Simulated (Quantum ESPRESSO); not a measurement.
# The (211) face of bcc Li (8-atom slab): surface electronic structure, part 6 of 8

Wanted: the bands by layer, the work function or ionisation potential, and valence spectra of the (211) face of bcc Li (8-atom slab).

Quantum ESPRESSO 7.5; DFT, PBE, plane waves, ultrasoft GBRV pseudopotentials, scalar-relativistic.

So far, work function, upper face (eV): step 7 (planar potential and vacuum level) 2.92.

## (9) Bands by layer

The bands are solved at chosen points on the fixed potential, and their plane-wave coefficients give each state's share by layer.

Input file bands.in:

```
&control
  calculation = 'bands'
  prefix = 'pes'
  outdir = './tmp'
  pseudo_dir = './pp'
  verbosity = 'high'
/
&system
  ibrav = 0
  nat = 8
  ntyp = 1
  ecutwfc = 40.0
  ecutrho = 200.0
  occupations = 'smearing'
  nbnd = 20
  smearing = 'fd'
  degauss = 0.00367
/
&electrons
  conv_thr = 8e-09
  mixing_beta = 0.3
  electron_maxstep = 120
  mixing_mode = 'local-TF'
  diago_full_acc = .true.
/
ATOMIC_SPECIES
Li 6.9400 li_pbe_v1.4.uspp.F.UPF
CELL_PARAMETERS angstrom
 5.819515750 0.000000000 0.000000000
 -7.406654820 2.591791170 0.000000000
 0.000000000 0.000000000 26.028662940
ATOMIC_POSITIONS crystal
Li 0.762886820 0.762889470 0.689159240
Li 0.403102200 0.903098450 0.636740850
Li 0.084060890 0.084060270 0.584761390
Li 0.750000000 0.250000000 0.527520930
Li 0.416666670 0.416666670 0.472479070
Li 0.082605780 0.582606400 0.415238610
Li 0.763564470 0.763568220 0.363259150
Li 0.403779850 0.903777200 0.310840760
K_POINTS crystal
48
 0.50000000 0.00000000 0.00000000 1
 0.45833333 0.00000000 0.00000000 1
 0.41666667 0.00000000 0.00000000 1
 0.37500000 0.00000000 0.00000000 1
 0.33333333 0.00000000 0.00000000 1
 0.29166667 0.00000000 0.00000000 1
 ! [... 40 more points ...]
 0.25000000 -0.25000000 0.00000000 1
 0.37500000 -0.37500000 0.00000000 1
```

The run is started by

```console
> OMP_NUM_THREADS=1 mpirun -n 8 pw.x -nk 8 -in bands.in > bands.out
```

The log of the run:

```text
[banner, memory and clock lines left out]
Program PWSCF v.7.5 starts

          URL

     Atomic positions and unit cell read from directory:
     ./tmp/pes.save/

     Message from routine setup:
     using ibrav=0 with symmetry is DISCOURAGED, use correct ibrav instead

     G-vector sticks info

     bravais-lattice index     =            0
     lattice parameter (alat)  =      10.9973  a.u.
     unit-cell volume          =    2649.3255 (a.u.)^3
     number of atoms/cell      =            8
     number of atomic types    =            1
     number of electrons       =        24.00
     number of Kohn-Sham states=           20
     kinetic-energy cutoff     =      40.0000  Ry
     charge density cutoff     =     200.0000  Ry
     Exchange-correlation=  SLA  PW   PBX  PBC
                           (   1   4   3   4   0   0   0)

     celldm(1)=  10.997291  celldm(2)=   0.000000  celldm(3)=   0.000000
     celldm(4)=   0.000000  celldm(5)=   0.000000  celldm(6)=   0.000000

     crystal axes: (cart. coord. in units of alat)
               a(1) = (   1.000000   0.000000   0.000000 )
               a(2) = (  -1.272727   0.445362   0.000000 )
               a(3) = (   0.000000   0.000000   4.472651 )

     reciprocal axes: (cart. coord. in units 2 pi/alat)
               b(1) = (  1.000000  2.857736 -0.000000 )
               b(2) = (  0.000000  2.245364  0.000000 )
               b(3) = (  0.000000 -0.000000  0.223581 )

     PseudoPot. # 1 for Li read from file:
     ./pp/li_pbe_v1.4.uspp.F.UPF
     Pseudo is Ultrasoft, Zval =  3.0
     Generated by new atomic code, or converted to UPF format
     Using radial grid of  751 points,  5 beta functions with:
                l(1) =   0
                l(2) =   0
                l(3) =   0
                l(4) =   1
                l(5) =   1
     Q(r) pseudized with 10 coefficients,  rinner =    1.150   1.150   1.150

     atomic species   valence    mass     pseudopotential
     Li                3.00     6.94000     Li( 1.00)

      2 Sym. Ops., with inversion, found ( 1 have fractional translation)

                                    s                        frac. trans.

      isym =  1     identity

 cryst.   s( 1) = (     1          0          0      )
                  (     0          1          0      )
                  (     0          0          1      )

 cart.    s( 1) = (  1.0000000  0.0000000  0.0000000 )
                  (  0.0000000  1.0000000  0.0000000 )
                  (  0.0000000  0.0000000  1.0000000 )

      isym =  2     inversion

 cryst.   s( 2) = (    -1          0          0      )    f =( -0.1666667 )
                  (     0         -1          0      )       (  0.3333333 )
                  (     0          0         -1      )       (  0.0000000 )

 cart.    s( 2) = ( -1.0000000 -0.0000000  0.0000000 )    f =( -0.5909090 )
                  (  0.0000000 -1.0000000  0.0000000 )       (  0.1484540 )
                  (  0.0000000  0.0000000 -1.0000000 )       (  0.0000000 )

   Cartesian axes

     site n.     atom                  positions (alat units)
         1        Li     tau(   1) = (  -0.2080632   0.3397620   3.0823688  )
         2        Li     tau(   2) = (  -0.7462956   0.4022057   2.8479196  )
         3        Li     tau(   3) = (  -0.0229249   0.0374372   2.6154336  )
         4        Li     tau(   4) = (   0.4318183   0.1113405   2.3594170  )
         5        Li     tau(   5) = (  -0.1136363   0.1855675   2.1132340  )
         6        Li     tau(   6) = (  -0.6588931   0.2594708   1.8572174  )
         7        Li     tau(   7) = (  -0.2082494   0.3400643   1.6247314  )
         8        Li     tau(   8) = (  -0.7464818   0.4025080   1.3902822  )

   Crystallographic axes

     site n.     atom                  positions (cryst. coord.)
         1        Li     tau(   1) = (  0.7628868  0.7628895  0.6891592  )
         2        Li     tau(   2) = (  0.4031022  0.9030984  0.6367409  )
         3        Li     tau(   3) = (  0.0840609  0.0840603  0.5847614  )
         4        Li     tau(   4) = (  0.7500000  0.2500000  0.5275209  )
         5        Li     tau(   5) = (  0.4166667  0.4166667  0.4724791  )
         6        Li     tau(   6) = (  0.0826058  0.5826064  0.4152386  )
         7        Li     tau(   7) = (  0.7635645  0.7635682  0.3632591  )
         8        Li     tau(   8) = (  0.4037798  0.9037772  0.3108408  )

     number of k points=    48  Fermi-Dirac smearing, width (Ry)=  0.0037
                       cart. coord. in units 2pi/alat
        k(    1) = (   0.5000000   1.4288680   0.0000000), wk =   0.0416667
        k(    2) = (   0.4583333   1.3097956   0.0000000), wk =   0.0416667
        k(    3) = (   0.4166667   1.1907233   0.0000000), wk =   0.0416667
        k(    4) = (   0.3750000   1.0716510   0.0000000), wk =   0.0416667
        k(    5) = (   0.3333333   0.9525786   0.0000000), wk =   0.0416667
        k(    6) = (   0.2916667   0.8335063   0.0000000), wk =   0.0416667
        k(    7) = (   0.2500000   0.7144340   0.0000000), wk =   0.0416667
        k(    8) = (   0.2083333   0.5953616   0.0000000), wk =   0.0416667
        k(    9) = (   0.1666667   0.4762893   0.0000000), wk =   0.0416667
        k(   10) = (   0.1250000   0.3572170   0.0000000), wk =   0.0416667
        k(   11) = (   0.0833333   0.2381447   0.0000000), wk =   0.0416667
        k(   12) = (   0.0416667   0.1190723   0.0000000), wk =   0.0416667
        k(   13) = (   0.0000000   0.0000000   0.0000000), wk =   0.0416667
        k(   14) = (   0.0000000   0.1122682   0.0000000), wk =   0.0416667
        k(   15) = (   0.0000000   0.2245364   0.0000000), wk =   0.0416667
        k(   16) = (   0.0000000   0.3368047   0.0000000), wk =   0.0416667
[...]
cryst. coord.
[...]
k(   41) = (   0.1136364   0.1136364   0.0000000), wk =   0.0416667
        k(   42) = (   0.0909091   0.0909091   0.0000000), wk =   0.0416667
        k(   43) = (   0.0681818   0.0681818   0.0000000), wk =   0.0416667
        k(   44) = (   0.0454546   0.0454545   0.0000000), wk =   0.0416667
        k(   45) = (   0.0227273   0.0227273   0.0000000), wk =   0.0416667
        k(   46) = (   0.1250000  -0.1250000   0.0000000), wk =   0.0416667
        k(   47) = (   0.2500000  -0.2500000   0.0000000), wk =   0.0416667
        k(   48) = (   0.3750000  -0.3750000   0.0000000), wk =   0.0416667

     Dense  grid:   126419 G-vectors     FFT dimensions: (  54,  72, 225)

     Smooth grid:    90609 G-vectors     FFT dimensions: (  48,  60, 200)

     Dynamical RAM for                 wfc:       3.45 MB

     Dynamical RAM for     wfc (w. buffer):       3.45 MB

     Dynamical RAM for           str. fact:       1.93 MB

     Dynamical RAM for           local pot:       0.00 MB

     Dynamical RAM for          nlocal pot:      12.43 MB

     Dynamical RAM for                qrad:       0.49 MB

     Dynamical RAM for          rho,v,vnew:      25.81 MB

     Dynamical RAM for           G-vectors:       7.93 MB

     Dynamical RAM for          h,s,v(r/c):       0.07 MB

     Dynamical RAM for          <psi|beta>:       0.02 MB

     Dynamical RAM for                 psi:       6.91 MB

     Dynamical RAM for                hpsi:       6.91 MB

     Dynamical RAM for                spsi:       6.91 MB

     Dynamical RAM for      wfcinit/wfcrot:       6.92 MB

     Dynamical RAM for           addusdens:      16.16 MB

     The potential is recalculated from file :
     ./tmp/pes.save/charge-density

     negative rho (up, down):  1.781E-05 0.000E+00
     Starting wfcs are   40 randomized atomic wfcs

     Band Structure Calculation
     Davidson diagonalization with overlap

     Computing kpt #:     1  of     6 on this pool

     Computing kpt #:     2  of     6 on this pool

     Computing kpt #:     3  of     6 on this pool

     Computing kpt #:     4  of     6 on this pool

     Computing kpt #:     5  of     6 on this pool

     Computing kpt #:     6  of     6 on this pool

     ethr =  3.33E-11,  avg # of iterations = 66.1

     End of band structure calculation

          k = 0.5000 1.4289 0.0000 ( 11336 PWs)   bands (ev):

   -48.5655 -48.5655 -47.9455 -47.9455 -47.8524 -47.8473 -47.7818 -47.7816
    -1.5172  -1.4844  -1.2050  -1.1366  -0.7201  -0.0499   1.1167   1.9652
     2.5360   2.6414   3.1315   3.1348

          k = 0.4583 1.3098 0.0000 ( 11361 PWs)   bands (ev):

   -48.5657 -48.5657 -47.9456 -47.9456 -47.8524 -47.8475 -47.7819 -47.7817
    -1.9520  -1.5716  -0.9641  -0.9247  -0.6668   0.0034   1.0702   2.0235
     2.2000   2.4809   2.7504   2.9702

          k = 0.4167 1.1907 0.0000 ( 11355 PWs)   bands (ev):

   -48.5660 -48.5660 -47.9459 -47.9459 -47.8525 -47.8480 -47.7822 -47.7821
    -2.3016  -1.8969  -1.1310  -0.3872  -0.3828   0.0045   0.7725   1.5092
     1.9531   2.1633   2.3901   2.7935

          k = 0.3750 1.0717 0.0000 ( 11344 PWs)   bands (ev):

   -48.5665 -48.5665 -47.9464 -47.9464 -47.8527 -47.8488 -47.7827 -47.7826
    -2.5446  -2.1276  -1.3222  -0.4162  -0.3481  -0.0207   0.3237   0.9731
     1.5563   1.9349   2.3507   2.5680

          k = 0.3333 0.9526 0.0000 ( 11308 PWs)   bands (ev):

   -48.5671 -48.5671 -47.9471 -47.9471 -47.8528 -47.8499 -47.7834 -47.7833
    -2.6794  -2.2572  -1.4445  -1.1576  -0.7212  -0.3940   0.1423   0.7206
     1.1171   1.6540   2.2817   2.6557

          k = 0.2917 0.8335 0.0000 ( 11285 PWs)   bands (ev):

   -48.5678 -48.5678 -47.9478 -47.9478 -47.8529 -47.8513 -47.7842 -47.7842
    -2.7068  -2.2898  -1.9218  -1.6075  -1.3170  -0.7096  -0.2660   0.3979
     0.7701   1.2598   2.4241   2.9154

          k = 0.2500 0.7144 0.0000 ( 11284 PWs)   bands (ev):

   -48.5687 -48.5687 -47.9486 -47.9486 -47.8529 -47.8529 -47.7850 -47.7850
    -2.6323  -2.6323  -2.1976  -2.1976  -1.3318  -1.3318  -0.2663  -0.2663
     0.7411   0.7411   2.6403   2.6403

          k = 0.2083 0.5954 0.0000 ( 11280 PWs)   bands (ev):

   -48.5695 -48.5695 -47.9495 -47.9495 -47.8546 -47.8528 -47.7858 -47.7858
    -3.2174  -2.7939  -2.4313  -2.1029  -1.8321  -1.2094  -0.8183  -0.2349
     0.3346   0.6724   2.3696   2.8550

          k = 0.1667 0.4763 0.0000 ( 11301 PWs)   bands (ev):

[...]
0.3361   0.5225   2.2979   2.3506

          k = 0.1250 0.3572 0.0000 ( 11313 PWs)   bands (ev):

[...]
0.3473   0.5796   1.9387   2.3073

          k = 0.0833 0.2381 0.0000 ( 11318 PWs)   bands (ev):

[...]
0.3167   0.8169   1.7241   2.0928

          k = 0.0417 0.1191 0.0000 ( 11296 PWs)   bands (ev):

[...]
0.5875   0.8807   1.6792   1.8446

          k = 0.0000 0.0000 0.0000 ( 11331 PWs)   bands (ev):

[...]
0.8091   0.8445   1.6222   1.6664

          k = 0.0000 0.1123 0.0000 ( 11296 PWs)   bands (ev):

[...]
0.7433   0.8929   1.6805   1.7759

          k = 0.0000 0.2245 0.0000 ( 11315 PWs)   bands (ev):

[...]
0.6276   1.0025   1.8041   2.0104

          k = 0.0000 0.3368 0.0000 ( 11317 PWs)   bands (ev):

[...]
0.5756   1.1124   1.9461   2.2986

[...]
k = 0.1136 0.5799 0.0000 ( 11290 PWs)   bands (ev):

[...]
0.5867   0.8669   2.4505   2.6635

          k = 0.0909 0.4639 0.0000 ( 11289 PWs)   bands (ev):

[...]
0.5914   0.7050   2.2141   2.5066

          k = 0.0682 0.3479 0.0000 ( 11316 PWs)   bands (ev):

[...]
0.4065   0.8441   1.9050   2.3254

          k = 0.0455 0.2320 0.0000 ( 11325 PWs)   bands (ev):

[...]
0.4375   0.9218   1.7531   2.0574

          k = 0.0227 0.1160 0.0000 ( 11300 PWs)   bands (ev):

   -48.5717 -48.5717 -47.9518 -47.9518 -47.8598 -47.8523 -47.7879 -47.7877
    -4.5123  -4.0716  -3.2459  -2.2355  -1.1940  -0.9042  -0.4133  -0.2273
     0.6616   0.8883   1.6821   1.8137

          k = 0.1250 0.0765 0.0000 ( 11287 PWs)   bands (ev):

   -48.5718 -48.5718 -47.9519 -47.9519 -47.8598 -47.8526 -47.7881 -47.7878
    -4.4871  -4.0469  -3.2220  -2.2137  -1.2178  -1.1804  -0.7519  -0.2976
     0.3699   0.8125   1.6362   1.9072

          k = 0.2500 0.1531 0.0000 ( 11315 PWs)   bands (ev):

   -48.5718 -48.5718 -47.9519 -47.9519 -47.8589 -47.8534 -47.7881 -47.7879
    -4.2705  -3.8328  -3.0098  -2.0583  -1.9437  -1.5528  -1.0119  -0.7731
     0.1259   0.3541   1.7218   2.0846

          k = 0.3750 0.2296 0.0000 ( 11333 PWs)   bands (ev):

   -48.5718 -48.5718 -47.9518 -47.9518 -47.8576 -47.8546 -47.7882 -47.7881
    -3.9099  -3.4783  -2.7584  -2.6816  -2.2818  -1.7095  -1.4195  -0.8718
    -0.1554   0.0857   1.9578   2.1050

     XML data file, pseudopotentials, collected wavefunctions

                                        0.00s GPU  (     393 calls)
```

Elapsed: 72 s, on 8 MPI ranks of Arm Neoverse V1, shared host; 9.6 min of CPU time.

A(k,E), total over k along the path and E. Zero: Fermi level.

Ten even steps from '0' (0.01 eV⁻¹) to '9' (4.93 eV⁻¹), each cell a mean:
```
133100353113311013643241013421
324310233344210023632234223310
023444343323330244421333444421
244232222344575424333433222246
255433455433574244144643444525
633234545555784442237554355455
724544432244436442125454543347
332445211223215431232256431146
033553222123026422230014212237
002342111222028321310002221139
000022232230028333200000322329
000003222310003332000000132233
000001333200000000000000023320
000000111000000000000000001100
000000000000000000000000000000
000000000000000000000000000000
000000000000000000000000000000
000000000000000000000000000000
000000000000000000000000000000
000000000000000000000000000000
000000000000000000000000000000
000000000000000000000000000000
```
Columns: k along the path (Å⁻¹) from 0 to 6.29 (not evenly spaced); rows upwards: E (eV) from -7.7 to 2.97.

A(k,E), top over k along the path and E. Zero: Fermi level.

Values in eV⁻¹, 12 rows by 16 columns, each cell a mean:
```
0.41 0.54 0.14 0.30 0.39 0.51 0.46 0.17 0.18 0.71 0.56 0.44 0.50 0.24 0.37 0.19
0.31 0.62 0.75 0.60 0.52 0.59 0.58 0.50 0.63 0.59 0.40 0.46 0.64 0.66 0.54 0.53
0.62 0.61 0.58 0.65 0.73 0.67 0.74 1.10 0.64 0.45 0.61 0.79 0.54 0.65 0.70 0.87
0.63 0.53 0.59 0.56 0.43 0.47 0.55 0.70 0.62 0.31 0.45 0.61 0.66 0.61 0.49 0.85
0.23 0.50 0.64 0.32 0.31 0.34 0.25 0.62 0.47 0.34 0.29 0.13 0.51 0.35 0.32 0.75
0.03 0.12 0.36 0.35 0.35 0.36 0.05 0.74 0.42 0.38 0.07 0.02 0.17 0.38 0.34 0.83
0.01 0.02 0.11 0.39 0.40 0.15 0.01 0.13 0.24 0.11 0.01 0.01 0.03 0.29 0.39 0.31
0.01 0.01 0.02 0.09 0.10 0.02 0.01 0.02 0.03 0.02 0.01 0.01 0.01 0.04 0.12 0.05
0.00 0.01 0.01 0.01 0.01 0.01 0.00 0.01 0.01 0.01 0.00 0.00 0.01 0.01 0.02 0.02
0.00 0.00 0.01 0.01 0.01 0.01 0.00 0.01 0.01 0.00 0.00 0.00 0.00 0.01 0.01 0.01
0.00 0.00 0.00 0.00 0.00 0.00 0.00 0.01 0.00 0.00 0.00 0.00 0.00 0.00 0.00 0.01
0.00 0.00 0.00 0.00 0.00 0.00 0.00 0.00 0.00 0.00 0.00 0.00 0.00 0.00 0.00 0.00
```
Columns: k along the path (Å⁻¹) from 0 to 6.29 (not evenly spaced); rows upwards: E (eV) from -7.7 to 2.97.

A(k,E), middle over k along the path and E. Zero: Fermi level.

Values in eV⁻¹, 12 rows by 16 columns, each cell a mean:
```
0.18 0.21 0.04 0.12 0.19 0.13 0.24 0.09 0.04 0.33 0.28 0.26 0.17 0.05 0.19 0.04
0.19 0.29 0.14 0.24 0.30 0.30 0.38 0.21 0.12 0.37 0.26 0.28 0.20 0.17 0.30 0.09
0.39 0.36 0.26 0.32 0.32 0.30 0.46 0.40 0.31 0.26 0.39 0.58 0.37 0.36 0.30 0.22
0.47 0.44 0.43 0.35 0.29 0.39 0.47 0.36 0.36 0.14 0.34 0.44 0.41 0.38 0.32 0.39
0.22 0.32 0.48 0.15 0.12 0.23 0.20 0.56 0.38 0.25 0.22 0.15 0.45 0.25 0.12 0.64
0.03 0.16 0.26 0.26 0.26 0.23 0.06 0.50 0.21 0.22 0.09 0.02 0.17 0.23 0.26 0.58
0.01 0.02 0.13 0.24 0.23 0.17 0.01 0.17 0.28 0.15 0.01 0.01 0.03 0.25 0.19 0.29
0.00 0.01 0.02 0.13 0.14 0.02 0.01 0.02 0.02 0.01 0.01 0.01 0.01 0.04 0.19 0.05
0.00 0.00 0.01 0.01 0.01 0.01 0.00 0.01 0.01 0.01 0.00 0.00 0.00 0.01 0.01 0.01
0.00 0.00 0.00 0.01 0.01 0.00 0.00 0.01 0.00 0.00 0.00 0.00 0.00 0.00 0.01 0.01
0.00 0.00 0.00 0.00 0.00 0.00 0.00 0.00 0.00 0.00 0.00 0.00 0.00 0.00 0.00 0.00
0.00 0.00 0.00 0.00 0.00 0.00 0.00 0.00 0.00 0.00 0.00 0.00 0.00 0.00 0.00 0.00
```
Columns: k along the path (Å⁻¹) from 0 to 6.29 (not evenly spaced); rows upwards: E (eV) from -7.7 to 2.97.

Peaks of A(k,E) at the labelled points: for each region the eleven nearest the zero at most, each over 6 % of that point's highest, and the highest may be left out; weight and spread sum the levels within three half widths or 0.3 eV, so near peaks share levels. Peaks of the spectral function, the first 40 of 79 rows:

```
point  weight on  E (eV)  A (1/eV)  weight near the peak  rms spread of levels (eV)
(½,0)      total   -0.28     5.075                     4                      0.167
(½,0)      total    0.02     5.043                     4                      0.167
(½,0)      total    0.48     2.842                     2                      0.208
(½,0)      total    1.16     2.403                     1                          0
(½,0)      total    2.32     2.306                     1                          0
(½,0)        top   -0.26     0.911                 0.927                      0.162
(½,0)        top    0.04     1.461                 1.275                      0.282
(½,0)        top    0.48     0.942                 0.751                      0.208
(½,0)        top    1.16     0.731                 0.305                          0
(½,0)        top    2.32     0.694                 0.302                          0
(½,0)     middle   -0.28     1.314                 0.707                      0.115
(½,0)     middle    0.48     0.563                 0.248                      0.131
(½,0)     middle    1.16     0.526                 0.225                          0
(½,0)     middle    2.32     0.274                 0.114                          0
    Γ      total   -3.34       2.4                     2                       0.22
    Γ      total   -2.92     2.444                     2                       0.22
    Γ      total   -2.08     2.303                     1                          0
    Γ      total   -1.08     2.292                     1                          0
    Γ      total   -0.02     2.526                     2                      0.226
    Γ      total    0.42     2.743                     1                          0
    Γ      total    0.94     4.559                     2                      0.011
    Γ      total    2.04     4.442                     2                      0.018
    Γ      total    2.86     4.332                     2                      0.022
    Γ        top   -3.34     0.394                 0.466                      0.203
    Γ        top    -2.9     0.746                 0.466                      0.203
    Γ        top   -2.08     0.729                  0.32                          0
    Γ        top   -1.08      0.66                 0.287                          0
    Γ        top   -0.02     0.838                 0.511                       0.21
    Γ        top    0.42     0.546                 0.159                          0
    Γ        top    0.94     1.533                 0.691                      0.011
    Γ        top    2.04     1.214                 0.554                      0.018
    Γ        top    2.86     0.618                 0.272                      0.021
    Γ     middle   -3.34     0.662                 0.334                      0.126
    Γ     middle   -2.08     0.605                 0.276                          0
    Γ     middle   -1.08     0.209                 0.084                          0
    Γ     middle   -0.02     0.383                 0.429                      0.213
    Γ     middle    0.42     0.674                 0.287                          0
    Γ     middle    0.94     0.344                 0.127                      0.009
    Γ     middle    2.02     0.921                 0.426                      0.016
    Γ     middle    2.88     0.555                 0.249                      0.014
```

[end of part 6 of 8]

[Logs are printed without paths, hosts, clocks, repeated set-up lines and the standing remarks that a program may print on its own settings, such as how far it seeks lower states.]

[Hosts, paths, dates, database ids (printed as entryN), source tags and the programs' standing remarks are cut or masked in the printed files.]

[Maps of the electrostatic potential energy from the unnamed code leave out the sawtooth potential of an applied field or a dipole correction, so their vacuum need not be flat; work functions include it.]
